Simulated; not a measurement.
# Calculated records

```json
{"subject": "Te (trigonal tellurium) as a reference phase", "lattice_ang": [[4.3186, 0.0, 0.0], [-2.1593, 3.74, 0.0], [0.0, 0.0, 5.9526]], "atoms": [["Te", 0.2841, 0.0, 0.3333], ["Te", 1.0, 0.2841, 0.6667], ["Te", 0.7159, 0.7159, 0.0]], "method": "plane-wave PAW DFT, PBEsol; relaxation of a reference phase for chemical potentials; PAW set soft_1", "program": "unnamed code", "settings": "cutoff 420 eV, 10×10×7 k-mesh, smearing width 0.05 eV, PAW set soft 1", "cost": "1 run, 20 s in all on 4 threads of Arm Neoverse V2, shared host (the runs of this entry)", "notes": "The database entry behind the starting cell differs from later determinations by our own check (inner coordinate of an old entry).", "results": {"volume_per_atom_start_and_end": "33.93 and 32.05 Å³", "cell_vectors_at_the_end_lengths": "4.319, 4.319, 5.953 Å"}}
```

[Logs are printed without paths, hosts, clocks, repeated set-up lines and the standing remarks that a program may print on its own settings, such as how far it seeks lower states.]

[Hosts, paths, dates, database ids (printed as entryN), source tags and the programs' standing remarks are cut or masked in the printed files.]
